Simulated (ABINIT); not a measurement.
# Au (Gold): phonons and their coupling to the electrons, part 5 of 5

Aim: phonons of metallic Au (Gold) and how strongly they couple to the electrons.

ABINIT 10.8.3; DFT PBE, scalar-relativistic, plane waves, PseudoDojo norm-conserving pseudopotentials.

So far, electron-phonon coupling constant: step 10 (electron-phonon sums) 0.253. Also logarithmic mean frequency weighted by the coupling (K): step 10 118. The relaxed cell has a = 4.155 Å (conventional setting).

The database entry behind the starting cell differs from later determinations by our own check (0.1 to 0.3 % short, probably kX units), so it need not match the best structure at ambient conditions.

## 11. Coupling on the Fermi surface

The same sum with Gaussians of 0.14 eV shows how far λ hangs on the way of summing.

eph.abi reads:

```
# electron-phonon driver
optdriver 7
eph_task 1
getwfk_filepath "nscfo_WFK"
getddb_filepath "all_DDB"
getdvdb_filepath "all_DVDB"
ddb_ngqpt 4 4 4
eph_intmeth 1
eph_fsmear 0.005
eph_fsewin 0.15
symdynmat 0
dipdip 0
dipquad 0
quadquad 0
ph_ngqpt 12 12 12
ph_nqshift 1
ph_qshift 0.0 0.0 0.0
ph_intmeth 1
ph_smear 3.0 meV
ph_ndivsm 8
ph_nqpath 3
ph_qpath 
    0.0 0.0 0.0
    0.5 0.0 0.5
    0.625 0.25 0.625
prtphdos 0

# basis, mesh and filling
ecut 32.0
ngkpt 36 36 36
nshiftk 1
shiftk 0.0 0.0 0.0
istwfk *1
occopt 7
tsmear 0.01
nband 16
nstep 100
diemac 1000000.0
prtebands 0
prtgsr 0

# cell and atoms
acell 3*1.0 Angstrom
rprim 
    0.0 2.07764838 2.07764838
    2.07764838 0.0 2.07764838
    2.07764838 2.07764838 0.0
ntypat 1
znucl 79
natom 1
typat 1
xred 
    0.0 0.0 0.0
pp_dirpath "./pseudo"
pseudos "Au.upf"
```

The run is started by

```bash
$ OMP_NUM_THREADS=1 mpirun -n 4 abinit eph.abi > eph.log
```

eph.abo, the main output file:

```text
[banners, grids, parts of the stress and lines that vanish by symmetry left out]
- input  file    -> eph.abi
- output file    -> eph.abo
- root for input  files -> ephi
- root for output files -> epho

 Symmetries : space group Fm -3 m (#225); Bravais cF (face-center cubic)
================================================================================
 Values of the parameters that define the memory need of the present run
     intxc =       0    ionmov =       0      iscf =       7    lmnmax =       7
     lnmax =       7     mgfft =      30  mpssoang =       4    mqgrid =    3001
     natom =       1  nloc_mem =       1    nspden =       1   nspinor =       1
    nsppol =       1      nsym =      48    n1xccc =    2501    ntypat =       1
    occopt =       7   xclevel =       2
-    mband =          16        mffmem =           1         mkmem =         310
       mpw =        1063          nfft =       27000          nkpt =        1240
================================================================================
================================================================================

--------------------------------------------------------------------------------
------------- Echo of variables that govern the present computation ------------
--------------------------------------------------------------------------------
-
- outvars: echo of selected default values
-   iomode0 =  0 , fftalg0 =312 , wfoptalg0 =  0
-
- outvars: echo of global parameters not present in the input file
-  max_nthreads =    1
-
 -outvars: echo values of preprocessed input variables --------
            acell      1.8897261259E+00  1.8897261259E+00  1.8897261259E+00 Bohr
              amu      1.96966540E+02
        ddb_ngqpt        4    4    4
           dipdip           0
          dipquad           0
             ecut      3.20000000E+01 Hartree
       eph_fsewin      1.50000000E-01 Hartree
       eph_fsmear      5.00000000E-03 Hartree
      eph_intmeth           1
-          fftalg         312
           istwfk        1    0    0    0    0    0    0    0    0    0
                         0    0    0    0    0    0    0    0    1    0
                         0    0    0    0    0    0    0    0    0    0
                         0    0    0    0    0    0    0    0    0    0
                         0    0    0    0    0    0    0    0    0    0
                       outvar_i_n : Printing only first  50 k-points.
              ixc     -101130
              kpt      0.00000000E+00  0.00000000E+00  0.00000000E+00
                       2.77777778E-02  0.00000000E+00  0.00000000E+00
                       5.55555556E-02  0.00000000E+00  0.00000000E+00
                       8.33333333E-02  0.00000000E+00  0.00000000E+00
                       [...]
                       outvar_i_n : Printing only first  50 k-points.
         kptrlatt       36    0    0      0   36    0      0    0   36
          kptrlen      1.99888779E+02
P           mkmem         310
            natom           1
            nband          16
            ngfft          30      30      30
             nkpt        1240
            nstep         100
             nsym          48
           ntypat           1
              occ      2.000000  2.000000  2.000000  2.000000  2.000000  2.000000
                       2.000000  2.000000  2.000000  1.000000  0.000000  0.000000
                       0.000000  0.000000  0.000000  0.000000
                       2.000000  2.000000  2.000000  2.000000  2.000000  2.000000
                       [...]
                       prtocc : prtvol=0, do not print more k-points.
           occopt           7
        optdriver           7
       ph_intmeth        1
        ph_ndivsm           8
         ph_ngqpt       12   12   12
        ph_nqpath           3
         ph_smear      1.10247967E-04 Hartree
        prtebands           0
           prtgsr           0
         prtphdos           0
         quadquad           0
            rprim      0.0000000000E+00  2.0776483800E+00  2.0776483800E+00
                       2.0776483800E+00  0.0000000000E+00  2.0776483800E+00
                       2.0776483800E+00  2.0776483800E+00  0.0000000000E+00
          spgroup         225
        symdynmat        0
           symrel      1  0  0   0  1  0   0  0  1      -1  0  0   0 -1  0   0  0 -1
                       0 -1  1   0 -1  0   1 -1  0       0  1 -1   0  1  0  -1  1  0
                      -1  0  0  -1  0  1  -1  1  0       1  0  0   1  0 -1   1 -1  0
                       0  1 -1   1  0 -1   0  0 -1       0 -1  1  -1  0  1   0  0  1
                       [...]
            typat      1
              wtk        0.00002    0.00017    0.00017    0.00017    0.00017    0.00017
                         0.00017    0.00017    0.00017    0.00017    0.00017    0.00017
                         0.00017    0.00017    0.00017    0.00017    0.00017    0.00017
                         0.00009    0.00013    0.00051    0.00051    0.00051    0.00051
                       [...]
                       outvars : Printing only first  50 k-points.
            znucl       79.00000

================================================================================

 chkinp: Checking input parameters for consistency.

================================================================================
== DATASET  1 ==================================================================
-   mpi_nproc: 4, omp_nthreads: 1 (-1 if OMP is not activated)

--- !DatasetInfo
iteration_state: {dtset: 1, }
dimensions: {natom: 1, nkpt: 1240, mband: 16, nsppol: 1, nspinor: 1, nspden: 1, mpw: 1063, }
cutoff_energies: {ecut:  32.0, pawecutdg:  -1.0, }
electrons: {nelect:   1.90000000E+01, charge:   0.00000000E+00, occopt:   7.00000000E+00, tsmear:   1.00000000E-02, }
meta: {optdriver: 7, eph_task: 1, }
...

 mkfilename: getwfk from: nscfo_WFK

 mkfilename: getddb from: all_DDB

 mkfilename: getdvdb from: all_DVDB

- Reading GS states from WFK file: nscfo_WFK
- Reading DDB from file: all_DDB
- Reading DVDB from file: all_DVDB

  ==== Info on the Cryst% object ====
 Real(R)+Recip(G) space primitive vectors, cartesian coordinates (Bohr,Bohr^-1):
 R(1)=  0.0000000  3.9261864  3.9261864  G(1)= -0.1273500  0.1273500  0.1273500
 R(2)=  3.9261864  0.0000000  3.9261864  G(2)=  0.1273500 -0.1273500  0.1273500
 R(3)=  3.9261864  3.9261864  0.0000000  G(3)=  0.1273500  0.1273500 -0.1273500
 Unit cell volume ucvol=  1.2104386E+02 bohr^3
 Angles (23,13,12)=  6.00000000E+01  6.00000000E+01  6.00000000E+01 degrees
 Time-reversal symmetry is present
 Reduced atomic positions [iatom, xred, symbol]:
    1)    0.0000000  0.0000000  0.0000000  Au

 DDB file with 8 blocks has been read.
- Cannot find dielectric tensor and Born effective charges in DDB file: all_DDB
 Values initialized with zeros.
- Cannot find quadrupole tensor in DDB file: all_DDB
 Values initialized with zeros.
       Homogeneous q point set in the B.Z.
 Grid q points  :       64
  1)   0.00000000E+00  0.00000000E+00  0.00000000E+00
  2)   2.50000000E-01  0.00000000E+00  0.00000000E+00
  3)   5.00000000E-01  0.00000000E+00  0.00000000E+00
  4)  -2.50000000E-01  0.00000000E+00  0.00000000E+00
  5)   0.00000000E+00  2.50000000E-01  0.00000000E+00
  6)   2.50000000E-01  2.50000000E-01  0.00000000E+00
  7)   5.00000000E-01  2.50000000E-01  0.00000000E+00
  8)  -2.50000000E-01  2.50000000E-01  0.00000000E+00
  9)   0.00000000E+00  5.00000000E-01  0.00000000E+00
 10)   2.50000000E-01  5.00000000E-01  0.00000000E+00
 11)   5.00000000E-01  5.00000000E-01  0.00000000E+00
 12)  -2.50000000E-01  5.00000000E-01  0.00000000E+00
 13)   0.00000000E+00 -2.50000000E-01  0.00000000E+00
 14)   2.50000000E-01 -2.50000000E-01  0.00000000E+00
[...]
58)   2.50000000E-01  5.00000000E-01 -2.50000000E-01
 59)   5.00000000E-01  5.00000000E-01 -2.50000000E-01
 60)  -2.50000000E-01  5.00000000E-01 -2.50000000E-01
 61)   0.00000000E+00 -2.50000000E-01 -2.50000000E-01
 62)   2.50000000E-01 -2.50000000E-01 -2.50000000E-01
 63)   5.00000000E-01 -2.50000000E-01 -2.50000000E-01
 64)  -2.50000000E-01 -2.50000000E-01 -2.50000000E-01

 The interatomic forces have been obtained

--- Pseudopotential description ------------------------------------------------
- pspini: atom type   1  psp file is ./pseudo/Au.upf

   6.12448423E+02                                ecore*ucvol(ha*bohr**3)
--------------------------------------------------------------------------------

 Linear tetrahedron method.
 Mesh step:  10.0 (meV) with npts: 14672
 From emin: ***** to emax:  44.0 (eV)
 Number of k-points in the IBZ: 1240
 Fermi level:   1.20849666E+01 (eV)
 Total electron DOS at Fermi level in states/eV:   2.93782005E-01
 Total number of electrons at eF:   19.0

- Writing electron DOS to file: epho_EDOS

 ==== Fermi surface info ====
 FS integration done with gaussian method and broadening:  0.1 (meV)
 Total number of k-points in the full mesh: 46656
 For spin: 1
    Number of BZ k-points close to the Fermi surface: 46656 [100.0 %]
    Maximum number of bands crossing the Fermi level: 5
    min band: 7
    Max band: 11

 q-point =    0.000000E+00    0.000000E+00    0.000000E+00
 Mode number    Frequency (Ha)  Linewidth (Ha)  Lambda(q,n)
    1        0.000000E+00    0.000000E+00    0.000000E+00
    2        0.000000E+00    0.000000E+00    0.000000E+00
    3        0.000000E+00    0.000000E+00    0.000000E+00

 q-point =    2.500000E-01    0.000000E+00    0.000000E+00
 Mode number    Frequency (Ha)  Linewidth (Ha)  Lambda(q,n)
    1        1.529249E-04    3.375550E-08    5.747284E-02
    2        1.529249E-04    3.375553E-08    5.747289E-02
    3        4.289394E-04    1.682996E-07    3.642214E-02

 q-point =    5.000000E-01    0.000000E+00    0.000000E+00
 Mode number    Frequency (Ha)  Linewidth (Ha)  Lambda(q,n)
    1        2.449938E-04    3.546678E-08    2.352805E-02
    2        2.449938E-04    3.546677E-08    2.352805E-02
    3        6.315214E-04    2.013366E-07    2.010114E-02

 q-point =    2.500000E-01    2.500000E-01    0.000000E+00
 Mode number    Frequency (Ha)  Linewidth (Ha)  Lambda(q,n)
    1        2.227634E-04    4.323538E-08    3.469172E-02
    2        2.227634E-04    4.323538E-08    3.469172E-02
    3        4.514058E-04    3.317986E-07    6.483575E-02

 q-point =    5.000000E-01    2.500000E-01    0.000000E+00
 Mode number    Frequency (Ha)  Linewidth (Ha)  Lambda(q,n)
    1        2.861380E-04    1.631134E-07    7.932551E-02
[...]
q-point =   -2.500000E-01    2.500000E-01    0.000000E+00
 Mode number    Frequency (Ha)  Linewidth (Ha)  Lambda(q,n)
[...]
3        5.250965E-04    3.512325E-07    5.072134E-02

 q-point =    5.000000E-01    5.000000E-01    0.000000E+00
 Mode number    Frequency (Ha)  Linewidth (Ha)  Lambda(q,n)
    1        3.488843E-04    6.945325E-08    2.271978E-02
    2        3.488843E-04    6.945325E-08    2.271978E-02
    3        6.098435E-04    5.166656E-07    5.531553E-02

 q-point =   -2.500000E-01    5.000000E-01    2.500000E-01
 Mode number    Frequency (Ha)  Linewidth (Ha)  Lambda(q,n)
    1        3.312739E-04    5.438529E-07    1.973246E-01
    2        4.742327E-04    4.343077E-07    7.689334E-02
    3        4.742327E-04    4.343058E-07    7.689300E-02

 lambda=   0.1909

== END DATASET(S) ==============================================================
================================================================================

 -outvars: echo values of variables after computation
            acell      1.8897261259E+00  1.8897261259E+00  1.8897261259E+00 Bohr
           etotal      0.0000000000E+00
            fcart      0.0000000000E+00  0.0000000000E+00  0.0000000000E+00
           strten      0.0000000000E+00  0.0000000000E+00  0.0000000000E+00
================================================================================
```

Elapsed: 18 min, on 4 MPI ranks of Arm Neoverse V1, shared host.

This step gave:

```
electron-phonon coupling constant                   : 0.1909
logarithmic mean frequency weighted by the coupling : 105.5 K
```

Couplings of single modes at the solved wavevectors; frequencies and widths converted from Hartree. Mode couplings:

| q (fractions) | mode | frequency (cm⁻¹) | lambda | linewidth (GHz) |
| --- | --- | --- | --- | --- |
| 0.25 0 0 | 1 | 33.6 | 0.0575 | 0.22 |
| 0.25 0 0 | 2 | 33.6 | 0.0575 | 0.22 |
| 0.25 0 0 | 3 | 94.1 | 0.0364 | 1.11 |
| 0.5 0 0 | 1 | 53.8 | 0.0235 | 0.23 |
| 0.5 0 0 | 2 | 53.8 | 0.0235 | 0.23 |
| 0.5 0 0 | 3 | 138.6 | 0.0201 | 1.32 |
| 0.25 0.25 0 | 1 | 48.9 | 0.0347 | 0.28 |
| 0.25 0.25 0 | 2 | 48.9 | 0.0347 | 0.28 |
| 0.25 0.25 0 | 3 | 99.1 | 0.0648 | 2.18 |
| 0.5 0.25 0 | 1 | 62.8 | 0.0793 | 1.07 |
| 0.5 0.25 0 | 2 | 75.7 | 0.126 | 2.48 |
| 0.5 0.25 0 | 3 | 123.4 | 0.0274 | 1.43 |
| -0.25 0.25 0 | 1 | 49.2 | 0.0368 | 0.31 |
| -0.25 0.25 0 | 2 | 76.9 | 0.0743 | 1.51 |
| -0.25 0.25 0 | 3 | 115.2 | 0.0507 | 2.31 |
| 0.5 0.5 0 | 1 | 76.6 | 0.0227 | 0.46 |
| 0.5 0.5 0 | 2 | 76.6 | 0.0227 | 0.46 |
| 0.5 0.5 0 | 3 | 133.8 | 0.0553 | 3.4 |
| -0.25 0.5 0.25 | 1 | 72.7 | 0.1973 | 3.58 |
| -0.25 0.5 0.25 | 2 | 104.1 | 0.0769 | 2.86 |
| -0.25 0.5 0.25 | 3 | 104.1 | 0.0769 | 2.86 |

ω_log is not in the output file: it is worked out here from the mode couplings with the weights of the stars. The run also writes an interpolated α²F; it is smeared by 3 meV, which distorts soft spectra, and is not used here.

λ sums to 0.19 on the q mesh, where the acoustic modes at Γ count as zero, against 0.25 by tetrahedra; the strongest single coupling, 0.20, is that of mode 1 at q = (-0.25 0.5 0.25).

## 12. Electron-phonon sums

The same sum with Gaussians of 0.27 eV shows how far λ hangs on the way of summing.

Edit eph.abi of step 11 so:

```diff
@@ -8,3 +8,3 @@
 eph_intmeth 1
-eph_fsmear 0.005
+eph_fsmear 0.01
 eph_fsewin 0.15
```

eph.abo, the main output file:

```text
[banners, grids, parts of the stress and lines that vanish by symmetry left out]
- input  file    -> eph.abi
- output file    -> eph.abo
- root for input  files -> ephi
[...]
Symmetries : space group Fm -3 m (#225); Bravais cF (face-center cubic)
[...]
mpw =        1063          nfft =       27000          nkpt =        1240
[...]
== DATASET  1 ==================================================================
[...]
cutoff_energies: {ecut:  32.0, pawecutdg:  -1.0, }
[...]
Total number of k-points in the full mesh: 46656
[...]
lambda=   0.1948
[...]
fcart      0.0000000000E+00  0.0000000000E+00  0.0000000000E+00
           strten      0.0000000000E+00  0.0000000000E+00  0.0000000000E+00
================================================================================

[key lines of the parts left out:]
Fermi level:   1.20849666E+01 (eV)
```

Wall time 18 min (4 MPI ranks).

Read from the output:

| Property | Result |
| --- | --- |
| electron-phonon coupling constant | 0.1948 |
| logarithmic mean frequency weighted by the coupling | 103.4 K |

Couplings of single modes at the solved wavevectors; frequencies and widths converted from Hartree. Mode couplings:

| q (fractions) | mode | frequency (cm⁻¹) | lambda | linewidth (GHz) |
| --- | --- | --- | --- | --- |
| 0.25 0 0 | 1 | 33.6 | 0.064 | 0.25 |
| 0.25 0 0 | 2 | 33.6 | 0.064 | 0.25 |
| 0.25 0 0 | 3 | 94.1 | 0.0446 | 1.36 |
| 0.5 0 0 | 1 | 53.8 | 0.0315 | 0.31 |
| 0.5 0 0 | 2 | 53.8 | 0.0315 | 0.31 |
| 0.5 0 0 | 3 | 138.6 | 0.0284 | 1.87 |
| 0.25 0.25 0 | 1 | 48.9 | 0.0402 | 0.33 |
| 0.25 0.25 0 | 2 | 48.9 | 0.0402 | 0.33 |
| 0.25 0.25 0 | 3 | 99.1 | 0.0508 | 1.71 |
| 0.5 0.25 0 | 1 | 62.8 | 0.0862 | 1.17 |
| 0.5 0.25 0 | 2 | 75.7 | 0.1121 | 2.21 |
| 0.5 0.25 0 | 3 | 123.4 | 0.0278 | 1.45 |
| -0.25 0.25 0 | 1 | 49.2 | 0.0509 | 0.42 |
| -0.25 0.25 0 | 2 | 76.9 | 0.0904 | 1.83 |
| -0.25 0.25 0 | 3 | 115.2 | 0.0508 | 2.31 |
| 0.5 0.5 0 | 1 | 76.6 | 0.0299 | 0.6 |
| 0.5 0.5 0 | 2 | 76.6 | 0.0299 | 0.6 |
| 0.5 0.5 0 | 3 | 133.8 | 0.041 | 2.52 |
| -0.25 0.5 0.25 | 1 | 72.7 | 0.1754 | 3.18 |
| -0.25 0.5 0.25 | 2 | 104.1 | 0.0706 | 2.62 |
| -0.25 0.5 0.25 | 3 | 104.1 | 0.0706 | 2.62 |

ω_log is not in the output file: it is worked out here from the mode couplings with the weights of the stars. The run also writes an interpolated α²F; it is smeared by 3 meV, which distorts soft spectra, and is not used here.

λ sums to 0.19 on the q mesh, where the acoustic modes at Γ count as zero, against 0.25 by tetrahedra; the strongest single coupling, 0.18, is that of mode 1 at q = (-0.25 0.5 0.25).

## 13. The ways of summing compared

On a dense enough mesh, tetrahedra and narrow Gaussians give the same coupling.

λ by way of summing:

| Fermi-surface sums | lambda (q mesh) | ω_log (K) | CPU time (s) |
| --- | --- | --- | --- |
| tetrahedra | 0.2528 | 117.6 | 969.8 |
| Gaussian 0.005 Ha | 0.1909 | 105.5 | 4265 |
| Gaussian 0.01 Ha | 0.1948 | 103.4 | 4267 |

An estimate of Tc was made after this but is left out, as negligible.

On the q mesh λ spans 0.19 to 0.25, the two Gaussian sums agreeing with each other and not with the tetrahedra, so it is not settled.

## 14. Outcome

```json
{"space group after relaxation": "Fm-3m", "volume per atom": "17.9 Å³", "q mesh": "4×4×4", "lowest mode on the q mesh (acoustic ones at the zone centre apart)": "33.6 cm⁻¹", "zero-point energy per atom": "14.8 meV", "heat capacity at 300 K": "24.6 J/(mol atoms K)", "vibrational entropy at 300 K": "51.3 J/(mol atoms K)", "electron-phonon coupling constant": "0.253", "logarithmic mean frequency weighted by the coupling": "117.6 K", "density of states at the Fermi level": "0.294 states/eV/cell", "imaginary modes on the q mesh": "none"}
```

What this shows: These meshes don't fix the electron-phonon coupling of Au (Gold): λ on the q mesh runs from 0.19 to 0.25 with the way of summing, weak coupling throughout. Au (Gold) is dynamically stable on the 4×4×4 mesh; its spectrum reaches 139 cm⁻¹. The base run prints -1.6 GPa, mostly the error of a finite basis; the relaxation, with a smoothed and higher cutoff, had brought the cell to rest. An error of this size shows a cutoff that is short for these files. These are harmonic frequencies at zero temperature: anharmonic shifts and linewidths and thermal expansion are left out. Spin-orbit coupling is left out, which can matter for the heavy elements here. In a metal the frequencies hang on the k mesh and the smearing, most of all near Kohn anomalies.

[Host names and launcher messages were left out of these logs when they were recorded.]

[Logs are printed without paths, hosts, clocks, repeated set-up lines and the standing remarks that a program may print on its own settings, such as how far it seeks lower states.]

[Hosts, paths, dates, database ids (printed as entryN), source tags and the programs' standing remarks are cut or masked in the printed files.]
